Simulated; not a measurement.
# Charge state −1 of Ge_Al in Al2O3 (R-3c)

Aim: the structure, spin and electronic states of Ge_Al in Al2O3 (R-3c) with charge −1. The model is a cell of 80 host atoms with 1 Al taken out and 1 Ge put in.

Program: an electronic-structure code. Level of theory: plane-wave PAW DFT, PBEsol; relaxation and single points of a defect supercell at fixed charge in a uniform background. Results are calculated unless marked as measured.

## 1. Starting point

The cell holds 80 atoms: 31 Al, 1 Ge and 48 O. Its edges and angles: a = 10.278 Å, b = 10.278 Å, c = 10.278 Å, α = 55.3°, β = 55.3°, γ = 55.3°. It derives from Al2O3 (space group R-3c). Nearest the centre at fractional (0.426, 0.426, 0.426): Ge2 at 0.00 Å, O49 at 1.86 Å, O20 at 1.86 Å, O26 at 1.86 Å, O47 at 1.97 Å, O25 at 1.97 Å, O18 at 1.97 Å, Al1 at 2.66 Å. The cell carries charge −1.

Structure file:

```xyz
80
Lattice="4.7733 2.7559 8.6752 -4.7733 2.7559 8.6752 0.0000 -5.5117 8.6752" Properties=species:S:1:pos:R:3 pbc="T T T"
Al    0.0000    0.0000    8.4317
Ge    0.0000    0.0000   11.0876
Al    0.0000    0.0000    1.9253
Al    0.0000    0.0000    4.5811
O     0.9268   -1.3779    5.4220
O     1.6567    0.1137    7.5908
O    -1.6567   -0.1137    5.4220
O     0.7299    1.4916    5.4220
O    -0.7299   -1.4916    7.5908
O    -0.9268    1.3779    7.5908
Al    0.0000   -2.7559   12.7694
Al    0.0000   -2.7559   15.4252
Al    0.0000   -2.7559    6.2629
Al    0.0000   -2.7559    8.9188
O     0.9268   -4.1338    9.7597
O     1.6567   -2.6422   11.9285
O    -1.6567   -2.8696    9.7597
O     0.7299   -1.2642    9.7597
O    -0.7299   -4.2475   11.9285
O    -0.9268   -1.3779   11.9285
Al   -2.3867    1.3779   12.7694
Al   -2.3867    1.3779   15.4252
Al   -2.3867    1.3779    6.2629
Al   -2.3867    1.3779    8.9188
O    -1.4598    0.0000    9.7597
O    -0.7299    1.4916   11.9285
O    -4.0434    1.2642    9.7597
O    -1.6567    2.8696    9.7597
O    -3.1166   -0.1137   11.9285
O    -3.3135    2.7559   11.9285
Al   -2.3867   -1.3779   17.1070
Al   -2.3867   -1.3779   19.7628
Al   -2.3867   -1.3779   10.6005
Al   -2.3867   -1.3779   13.2564
O    -1.4598   -2.7559   14.0973
O    -0.7299   -1.2642   16.2661
O    -4.0434   -1.4916   14.0973
O    -1.6567    0.1137   14.0973
O    -3.1166   -2.8696   16.2661
O    -3.3135    0.0000   16.2661
Al    2.3867    1.3779   12.7694
Al    2.3867    1.3779   15.4252
Al    2.3867    1.3779    6.2629
Al    2.3867    1.3779    8.9188
O     3.3135    0.0000    9.7597
O     4.0434    1.4916   11.9285
O     0.7299    1.2642    9.7597
O     3.1166    2.8696    9.7597
O     1.6567   -0.1137   11.9285
O     1.4598    2.7559   11.9285
Al    2.3867   -1.3779   17.1070
Al    2.3867   -1.3779   19.7628
Al    2.3867   -1.3779   10.6005
Al    2.3867   -1.3779   13.2564
O     3.3135   -2.7559   14.0973
O     4.0434   -1.2642   16.2661
O     0.7299   -1.4916   14.0973
O     3.1166    0.1137   14.0973
O     1.6567   -2.8696   16.2661
O     1.4598    0.0000   16.2661
Al    0.0000    2.7559   17.1070
Al    0.0000    2.7559   19.7628
Al    0.0000    2.7559   10.6005
Al    0.0000    2.7559   13.2564
O     0.9268    1.3779   14.0973
O     1.6567    2.8696   16.2661
O    -1.6567    2.6422   14.0973
O     0.7299    4.2475   14.0973
O    -0.7299    1.2642   16.2661
O    -0.9268    4.1338   16.2661
Al    0.0000    0.0000   21.4446
Al    0.0000    0.0000   24.1004
Al    0.0000    0.0000   14.9382
Al    0.0000    0.0000   17.5940
O     0.9268   -1.3779   18.4349
O     1.6567    0.1137   20.6037
O    -1.6567   -0.1137   18.4349
O     0.7299    1.4916   18.4349
O    -0.7299   -1.4916   20.6037
O    -0.9268    1.3779   20.6037
```

Screening for the image-charge correction: ε∞ = (3.29, 3.29, 3.26), ε0 = (9.66, 9.66, 11.75), from a response run on this crystal (DFPT, PBEsol) at that run's own cell.

The cell's shortest repeat is 9.5 Å.

## 2. Geometry, PBEsol

Random displacements of about 0.05 Å break the site symmetry at the start, so that the relaxation can reach a distorted minimum if there is one. Forces are taken at one point at (¼, ¼, ¼). The cell holds 1 electron more than the neutral one, with a uniform background that keeps it neutral on the whole.

File qm1.relax/input.yaml:

```yaml
crystal:
  lattice:
    - [2.38665266, 1.37793456, 4.33762254]
    - [-2.38665266, 1.37793456, 4.33762254]
    - [0.0, -2.75586912, 4.33762254]
  atoms:
    - { symbol: Al, position: [0.6479532, 0.6479532, 0.6479532] }
    - { symbol: Al, position: [0.8520468, 0.8520468, 0.8520468] }
    - { symbol: Al, position: [0.1479532, 0.1479532, 0.1479532] }
    - { symbol: Al, position: [0.3520468, 0.3520468, 0.3520468] }
    - { symbol: O, position: [0.44416831, 0.05583169, 0.75] }
    - { symbol: O, position: [0.94416831, 0.25, 0.55583169] }
    - { symbol: O, position: [0.05583169, 0.75, 0.44416831] }
    - { symbol: O, position: [0.75, 0.44416831, 0.05583169] }
    - { symbol: O, position: [0.25, 0.55583169, 0.94416831] }
    - { symbol: O, position: [0.55583169, 0.94416831, 0.25] }
  supercell: [2, 2, 2]
  defects: [{ substitution: { at: 1, symbol: Ge } }]
total_charge: -1
basis:
  ecutwfc: 420
  xc_grid: 2
hamiltonian:
  xc: pbesol
  pseudopotentials: { kind: paw, paw: { folder: soft_1 }, xc_functional: pbe }
kpoints:
  mp_grid: { grid: [1, 1, 1], shift: [0.25, 0.25, 0.25] }
scf:
  occupations: { method: fixed }
  max_iter: 100
output:
  forces: true
  charged_corrections: { epsilon: [3.29, 3.29, 3.26], static_epsilon: [9.66, 9.66, 11.75] }
relax:
  f_tol: 0.02
  max_steps: 80
  random_displacement: { amplitude: 0.05, seed: 7693 }
checkpoint:
  write: "../qm1.relax.run"
  compress: false
  write_wavefunctions: true
  write_every: 100000
```

On the command line:

```bash
> dft run input.yaml --threads 4 --pin off --max-ram 7536MiB --backend cpu --events-out ev --progress --plain --runs-dir out
```

Numbers of over 12 decimals in the logs are rounded to 6 here.

The log of the run:

```text
[... repeated set-up lines and file paths are left out, and long positions are rounded to six places ...]
Engine: dft, aarch64-unknown-linux-gnu
Pseudopotentials: kind: paw
Pseudopotential: Al, paw, valence charge 3, recommended cutoff 420 eV (normal), soft_1/Al.paw
Pseudopotential: Ge, paw, valence charge 14, recommended cutoff 420 eV (normal), soft_1/Ge.paw
Pseudopotential: O, paw, valence charge 6, recommended cutoff 420 eV (normal), soft_1/O.paw
Functional definition: PBEsol
  exchange = pbesol_x
  correlation = pbesol_c
Crystal: 80 atoms, lattice volume = 684.717 Å³
Basis set: ecut = 420 eV, 13355 PW (Γ), exchange–correlation on 144×144×144 points (8 copies of the dense FFT grid, shifted against one another)
Bands: 278, of which v1, the nominal top of the filled ones, is band 198 counted from 1 (197 counted from 0)
Symmetry: 1 space group operations
k-points: 1
Non-local potential: Al, projectors of the file, l = 0: 2, l = 1: 2, l = 2: 1
Non-local potential: Ge, projectors of the file, l = 0: 2, l = 1: 2, l = 2: 3, l = 3: 1
Non-local potential: O, projectors of the file, l = 0: 2, l = 1: 2, l = 2: 1
PAW form: soft (Blöchl's): semilocal exchange-correlation on the pseudo side does not see the compensation charge
PAW frozen core: Al, regenerated for the run's functional, and the local potential with it (the file was generated under x = pbe(κ = 0.804, μ = 0.219515), c = pbe(β = 0.066725))
PAW frozen core: Ge, regenerated for the run's functional, and the local potential with it (the file was generated under x = pbe(κ = 0.804, μ = 0.219515), c = pbe(β = 0.066725))
PAW frozen core: O, regenerated for the run's functional, and the local potential with it (the file was generated under x = pbe(κ = 0.804, μ = 0.219515), c = pbe(β = 0.066725))
PAW one-centre angular grid: Al, 110 points (default); XC on 64 Gauss nodes
PAW one-centre angular grid: Ge, 590 points (default); XC on 64 Gauss nodes
PAW one-centre angular grid: O, 110 points (default); XC on 64 Gauss nodes
Initial density: superposition of atomic densities (chi_scale 0.1, normalization cell, long waves kept (reshape's long-wave potential 0.33 eV rms))
Initial wavefunctions: pseudopotential atomic-orbital guess
Functional: x = pbesol(κ = 0.804, μ = 0.123457), c = pbesol(β = 0.046)
SCF iter   1: F=—  HF=-47562.222586 eV  |F-HF|=—  |Δ(HF+E_count)|=         —  Δρ=1.13e-1  dr2=8.92e1  ethr=3.10e-3  ⟨swp⟩=5.0  Hψ=882  notcnv=0  defer=78
preconditioner: auto → Resta (q_TF=auto, 2.490 Å⁻¹)  ε∞=3.3  [insulator: Δε(μ)=1.870 eV  Ē_g=18.215 eV  n_scr=174 (ndim 8)  ℏωp=27.9 eV  f_vac=0.000  ε∞_Penn≈3.3]
SCF iter   2: F=—  HF=-47539.117351 eV  |F-HF|=—  |Δ(HF+E_count)|=    2.31e1  Δρ=4.15e-2  dr2=6.03e0  ethr=3.10e-3  ⟨swp⟩=4.0  Hψ=494  notcnv=0  defer=78
SCF iter   3: F=—  HF=-47537.648880 eV  |F-HF|=—  |Δ(HF+E_count)|=    1.47e0  Δρ=2.09e-2  dr2=1.87e0  ethr=1.52e-3  ⟨swp⟩=2.0  Hψ=486  notcnv=0  defer=78
SCF iter   4: F=—  HF=-47537.489066 eV  |F-HF|=—  |Δ(HF+E_count)|=   1.60e-1  Δρ=1.01e-2  dr2=1.06e0  ethr=4.71e-4  ⟨swp⟩=3.0  Hψ=407  notcnv=0  defer=78
SCF iter   5: F=—  HF=-47537.297749 eV  |F-HF|=—  |Δ(HF+E_count)|=   1.91e-1  Δρ=1.46e-3  dr2=7.70e-3  ethr=2.67e-4  ⟨swp⟩=3.0  Hψ=487  notcnv=0  defer=78
SCF iter   6: F=—  HF=-47537.303467 eV  |F-HF|=—  |Δ(HF+E_count)|=   5.72e-3  Δρ=5.91e-4  dr2=1.95e-3  ethr=1.94e-6  ⟨swp⟩=2.0  Hψ=405  notcnv=0  defer=78
SCF iter   7: F=—  HF=-47537.303380 eV  |F-HF|=—  |Δ(HF+E_count)|=   8.68e-5  Δρ=2.33e-4  dr2=2.96e-4  ethr=4.91e-7  ⟨swp⟩=2.0  Hψ=405  notcnv=0  defer=78
SCF iter   8: F=—  HF=-47537.303355 eV  |F-HF|=—  |Δ(HF+E_count)|=   2.49e-5  Δρ=5.58e-5  dr2=2.08e-5  ethr=7.48e-8  ⟨swp⟩=2.0  Hψ=397  notcnv=0  defer=78
SCF iter   9: F=-47537.303365 eV  HF=-47537.303368 eV  |F-HF|=2.59e-6  |Δ(HF+E_count)|=   1.27e-5  Δρ=2.73e-5  dr2=3.95e-6  ethr=2.53e-9  ⟨swp⟩=4.0  Hψ=823  notcnv=0
SCF 1 converged in 9 iterations: F = -47537.303365 eV  dr2 = 3.95e-6
  greatest PAW one-centre occupation: 0.999 electrons in one spin orbital (limit 2), on the Ge atom at site 1 (counted from 0), in its partial waves of l = 2
relax step   1: F+E_penalty+E_count = -47537.30336548 eV  Δ(F+E_penalty+E_count) = +0.000e0 eV  max|allowed force component| = 2.811e0 eV/Å  Δτ_max = 0.0000 Å  (9 SCF iters, dr2 threshold 1.00e-5 eV, accepted)
[... the SCF cycles and remarks between the steps are left out from here to the last step ...]
relax step   2: F+E_penalty+E_count = -47539.33565097 eV  Δ(F+E_penalty+E_count) = -2.032e0 eV  max|allowed force component| = 2.826e0 eV/Å  Δτ_max = 0.0747 Å  (6 SCF iters, dr2 threshold 1.00e-4 eV, accepted)
relax step   3: F+E_penalty+E_count = -47541.79439613 eV  Δ(F+E_penalty+E_count) = -2.459e0 eV  max|allowed force component| = 8.895e-1 eV/Å  Δτ_max = 0.1952 Å  (7 SCF iters, dr2 threshold 1.00e-4 eV, accepted)
relax step   4: F+E_penalty+E_count = -47542.09243846 eV  Δ(F+E_penalty+E_count) = -2.980e-1 eV  max|allowed force component| = 5.842e-1 eV/Å  Δτ_max = 0.2000 Å  (6 SCF iters, dr2 threshold 7.84e-5 eV, accepted)
relax step   5: F+E_penalty+E_count = -47542.18397668 eV  Δ(F+E_penalty+E_count) = -9.154e-2 eV  max|allowed force component| = 3.291e-1 eV/Å  Δτ_max = 0.0442 Å  (5 SCF iters, dr2 threshold 3.38e-5 eV, accepted)
relax step   6: F+E_penalty+E_count = -47542.21643524 eV  Δ(F+E_penalty+E_count) = -3.246e-2 eV  max|allowed force component| = 9.999e-2 eV/Å  Δτ_max = 0.0362 Å  (5 SCF iters, dr2 threshold 3.44e-5 eV, accepted)
relax step   7: F+E_penalty+E_count = -47542.21752425 eV  Δ(F+E_penalty+E_count) = -1.089e-3 eV  max|allowed force component| = 7.829e-3 eV/Å  Δτ_max = 0.0115 Å  (5 SCF iters, dr2 threshold 9.23e-7 eV, accepted)
iter 1 solved again at ethr=7.86e-11 eV; its pass at ethr=3.10e-3 eV (dr2=3.11e-7 eV) is discarded
SCF iter   1: F=—  HF=-47542.217513 eV  |F-HF|=—  |Δ(HF+E_count)|=         —  Δρ=9.15e-6  dr2=3.12e-7  ethr=7.86e-11  ⟨swp⟩=1.0  Hψ=631  notcnv=0  defer=75
SCF iter   2: F=-47542.217524 eV  HF=-47542.217524 eV  |F-HF|=2.98e-8  |Δ(HF+E_count)|=   1.10e-5  Δρ=3.97e-6  dr2=6.83e-8  ethr=2.53e-11  ⟨swp⟩=2.0  Hψ=833  notcnv=0
SCF 8 converged in 2 iterations: F = -47542.217524 eV  dr2 = 6.83e-8
relax step   8: F+E_penalty+E_count = -47542.21752433 eV  Δ(F+E_penalty+E_count) = -8.212e-8 eV  max|allowed force component| = 7.764e-3 eV/Å  Δτ_max = 0.0000 Å  (2 SCF iters, accepted)
NSCF: frozen V_eff on 1 k-points
the band table was solved once a step of the walk had ended and its energy, with any forces and stress, was formed, with the checks that follow a solve (1420 applications of the Hamiltonian). They found nothing against the state; [...]
SCF converged after 2 iterations
Free energy (F): -47542.217524 eV
Harris-Foulkes:  -47542.217524 eV  (|F-HF|=2.98e-8)
Internal energy: -47542.217524 eV  (E = F + TS)
E sigma→0 (E₀):  -47542.217524 eV
Fermi energy:    10.979290 eV
--- Per-component energies (eV) ---
  E_band       = 387.509238
  E_kinetic    = 9191.542350
  E_local      = -17966.528774  (includes V_loc(G=0)·N_el)
  E_nonlocal   = 3037.896198
  E_hartree    = 7047.333250
  E_xc         = -4729.088707
  E_vxc        = -5469.480546  (∫ρ·V_xc dr)
  E_paw        = -23688.813139  (= ΣΔE_a)
  E_vpaw       = -2500.626123  (= ΣTr[D̂ρ^β])
  E_aug_tail   = 0.038106  (compensation charges beyond the density's cutoff)
  E_ewald      = -20437.801878
  E_core_change = 3.205069  (= ΣΔE_core)
  E_smearing   = -0.000000  (= −TS)
  E_closure    = -0.000000  (closes the sum)
  E_deformation_potential = -18.661734  (in the stress; not in F)
  Σ components = -47542.217524   (vs F -47542.217524, Δ=0.00e0)
--- Forces (eV/Å), atoms counted from 1 ---
  atom   1  Al     0.00002450    -0.00020186    -0.00766986
  atom   2  Ge     0.00291293    -0.00067707    -0.00454859
  [... 15 atoms left out ...]
  atom  18  O     -0.00422546     0.00776387     0.00321255
  [... 1 atom left out ...]
  atom  20  O     -0.00111819    -0.00390663    -0.00067788
  [... 4 atoms left out ...]
  atom  25  O      0.00632528    -0.00104960     0.00250910
  atom  26  O     -0.00118629     0.00416546     0.00030781
  [... 20 atoms left out ...]
  atom  47  O     -0.00440668    -0.00536103     0.00184468
  [... 1 atom left out ...]
  atom  49  O      0.00152682    -0.00055250    -0.00019111
  [... 3 atoms left out ...]
  atom  53  Al    -0.00361239    -0.00063697    -0.00459151
  [... 9 atoms left out ...]
  atom  63  Al     0.00182834    -0.00288466    -0.00299477
  [... 17 atoms left out ...]
  max |Σ_I F_I| component: 8.05e-5 eV/Å
--- Charged-cell corrections in eV (Makov–Payne, q = -1.000 e, ε = [9.660, 9.660, 11.750]) ---
  F (periodic)     = -47542.217524  (uncorrected; the corrections below are reported, never added to it)
  E_corr1          = +0.228800  (monopole, q²α_M/2ε̄L, of the cell on which ε is isotropic)
  F Makov-Payne    = -47541.988725  (F + E_corr1; no measured alignment; for a localised charge, not one spread in a band: unchecked)
  no potential alignment in this run, which stands beside a crystal: run the host's input off dft write-host-input, and read the two finished runs by dft place-levels (neither reads a slab, a wire or a sheet, whose cell leaves a vacuum)
--- Band table (eV) ---
  k-point 0: bands = ["-13.4688", "-13.4687", "-13.4232", "-13.4057", [... 270 left out ...] "20.6558", "20.7008", "20.7079", "20.8422"]
--- Relaxed structure (8 steps of the walk, 8 accepted, 0 SCFs on fresh bases) ---
  F+E_penalty+E_count = -47542.21752433 eV   max|allowed force component| = 7.764e-3 eV/Å
  atoms:
    - { symbol: Al, position: [0.326981, 0.327307, 0.327740] }
    - { symbol: Ge, position: [0.436022, 0.436416, 0.436807] }
    [... 15 atoms left out ...]
    - { symbol: O, position: [0.376520, 0.205855, 0.531132] }
    [... 1 atom left out ...]
    - { symbol: O, position: [0.245888, 0.473662, 0.658532] }
    [... 4 atoms left out ...]
    - { symbol: O, position: [0.205556, 0.530699, 0.377281] }
    - { symbol: O, position: [0.473262, 0.658128, 0.246667] }
    [... 20 atoms left out ...]
    - { symbol: O, position: [0.530363, 0.376851, 0.206306] }
    [... 1 atom left out ...]
    - { symbol: O, position: [0.657820, 0.246197, 0.474051] }
    [... 3 atoms left out ...]
    - { symbol: Al, position: [0.575165, 0.071571, 0.573100] }
    [... 9 atoms left out ...]
    - { symbol: Al, position: [0.572331, 0.575497, 0.071989] }
    [... 17 atoms left out ...]
```

Run time: 76 s. Hardware: 4 threads of Arm Neoverse V1, shared host; peak memory 1.4 GiB; 4.7 min of CPU time.

The steps of the relaxation:

```
step  energy less that of the first step (eV)  largest force component (eV/Å)
   1                                   0.0000                          2.8113
   2                                  -2.0323                          2.8259
   3                                  -4.4910                          0.8895
   4                                  -4.7891                          0.5842
   5                                  -4.8806                          0.3291
   6                                  -4.9131                          0.1000
   7                                  -4.9142                          0.0078
   8                                  -4.9142                          0.0078
```

The atoms that moved most (Å, from the sites as typed, ahead of the random displacement, the mean shift of all atoms taken out):

```
atom      dx      dy      dz  length
 O49   0.310  -0.005   0.030   0.311
 O20  -0.159  -0.265   0.030   0.311
 O26  -0.151   0.270   0.030   0.311
 Ge2   0.000   0.000   0.274   0.274
 O18   0.086  -0.055  -0.096   0.141
 O47   0.004   0.102  -0.096   0.140
 O25  -0.091  -0.047  -0.096   0.140
 Al1   0.000   0.000   0.091   0.091
```

The largest force component ends at 0.0078 eV/Å, within the tolerance of 0.02 eV/Å. The energy fell by 4.91 eV, counted from the randomly displaced start.

Neighbours of Ge2 at the end:

```
atom  distance (Å)
 O26         2.058
 O20         2.058
 O49         2.059
 O25         2.300
 O47         2.300
 O18         2.300
 Al1         2.839
Al33         2.876
Al63         2.876
Al53         2.877
```

(Continued in part 2 of 2.)

[Logs are printed without paths, hosts, clocks, repeated set-up lines and the standing remarks that a program may print on its own settings, such as how far it seeks lower states.]

[Hosts, paths, dates, database ids (printed as entryN), source tags and the programs' standing remarks are cut or masked in the printed files.]

[A defect's name tells the site on which it was built; relaxed atoms can leave that site.]

[For some hosts the program warned that the k-mesh of the response run may be too coarse for force constants and the static dielectric constant; such warnings are not shown here.]
